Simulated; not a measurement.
# RbCl (Fm-3m): the HSE06 gap against the k mesh of the hybrid

How far can the k mesh of the hybrid be lowered for the gap of RbCl (Fm-3m)?

Calculated with an electronic-structure code; DFT, HSE06, plane waves, PAW; PAW set soft_1.

Report form: the programs' logs are mostly left out.

### Step 1. Starting point

Symmetry: Fm-3m, No. 225, cubic system. The conventional cell has a = 6.579 Å, b = 6.579 Å, c = 6.579 Å, α = 90.00°, β = 90.00°, γ = 90.00°. Nearest to Rb lie 6 Cl at 3.29 Å. Cl has 6 Rb at 3.29 Å nearest. Farther neighbours and most contacts between anions are not listed.

The cell and positions come from the Crystallography Open Database and are kept as given unless a step says otherwise.

### Step 2. k mesh of the hybrid: 2×2×2

Contents of input.yaml:

```yaml
crystal:
  lattice:
    - [0.0, 3.2895, 3.2895]
    - [3.2895, 0.0, 3.2895]
    - [3.2895, 3.2895, 0.0]
  atoms:
    - { symbol: Rb, position: [0.0, 0.0, 0.0] }
    - { symbol: Cl, position: [0.5, 0.5, 0.5] }
kpoints:
  mp_grid: { grid: [2, 2, 2] }
  band_path:
    path:
      - [0.0, 0.0, 0.0]
      - [0.5, 0.0, 0.5]
      - [0.625, 0.25, 0.625]
      - [0.375, 0.375, 0.75]
      - [0.5, 0.5, 0.5]
      - [0.5, 0.25, 0.75]
    npoints: 1
hamiltonian:
  xc: hse06
  pseudopotentials: { kind: paw, paw: { folder: soft_1 } }
scf:
  occupations: { method: fixed }
  n_extra_bands: 4
output:
  eigenvalues: true
```

Command:

```sh
$ dft run input.yaml --threads 24 --pin off --max-ram 82944MiB --backend cuda --events-out ev --progress --plain --runs-dir out --devices 1 --max-vram 78GiB
```

Wall time 2.6 s (1 × NVIDIA GB200 (shared by 2 runs) with 24 threads of Arm Neoverse V2, shared host); peak memory 1.1 GiB.

Numbers from this step:

```yaml
gap: 6.298 eV
valence_top_at: Γ
conduction_bottom_at: Γ
least_direct_gap: 6.298 eV
exact_exchange_fraction: 0.25
```

The gap is direct, at Γ.

### Step 3. k mesh of the hybrid: 4×4×4

input.yaml, as its differences from that of step 2:

```diff
@@ -9,3 +9,3 @@
 kpoints:
-  mp_grid: { grid: [2, 2, 2] }
+  mp_grid: { grid: [4, 4, 4] }
   band_path:
```

Run time: 3.1 s. Hardware: 1 × NVIDIA GB200 (shared by 2 runs) with 24 threads; peak memory 1.1 GiB; 8.1 s of CPU time.

Numbers from this step:

```
gap                  : 6.299 eV
valence top at       : Γ
conduction bottom at : Γ
least direct gap     : 6.299 eV
```

The gap is 6.299 eV, +0.001 eV from the run before at this level.

### Step 4. k mesh of the hybrid: 6×6×6

input.yaml, as its differences from that of step 3:

```diff
@@ -9,3 +9,3 @@
 kpoints:
-  mp_grid: { grid: [4, 4, 4] }
+  mp_grid: { grid: [6, 6, 6] }
   band_path:
```

Wall time 5 s (1 × NVIDIA GB200 (shared by 2 runs) with 24 threads); peak memory 1.2 GiB; 14 s of CPU time.

Numbers from this step:

```
gap                  : 6.299 eV
valence top at       : Γ
conduction bottom at : Γ
least direct gap     : 6.299 eV
```

The gap is 6.299 eV, as in the run before at this level.

### Step 5. The series

Differences are against the last row; a negative gap means that bands overlap, and a run with a band path holds that path's time. Times are wall times on 1 × NVIDIA GB200 (shared by 2 runs) with 24 threads of Arm Neoverse V2, shared host, good to a factor of about two.

```tsv
k mesh of the hybrid	gap (eV)	direct gap (eV)	gap error (eV)	energy error (meV/atom)	irreducible k	time
2×2×2	6.298	6.298	−0.0004	+18.3	3	2.6 s
4×4×4	6.299	6.299	+0.0001	+0.0	8	3.1 s
6×6×6	6.299	6.299	+0.000	+0.0	16	5 s
```

### Step 6. What came out

```yaml
2x2x2: 6.298 eV
4x4x4: 6.299 eV
6x6x6: 6.299 eV
```

**Reading.** The gap holds to 0.02 eV from 2×2×2 on, the cheapest setting tried. At 2×2×2 the gap is off by −0.0004 eV and the energy by +18 meV/atom. The gap is read over the mesh and added points near the edges, so meshes differ mainly through the density and, for a hybrid, the exchange operator.

[Paths, hosts, dates, memory and timing lines, banners, echoed tables and standing remarks are left out of the program output.]

[Logs are printed without paths, hosts, clocks, repeated set-up lines and the standing remarks that a program may print on its own settings, such as how far it seeks lower states.]

[Runs of the session that timed out or met a known fault of the program may be left out.]

[Cells called generated may have been cut or substituted from an entry of the Crystallography Open Database or the Materials Project.]

[Hosts, paths, dates, database ids (printed as entryN), source tags and the programs' standing remarks are cut or masked in the printed files.]
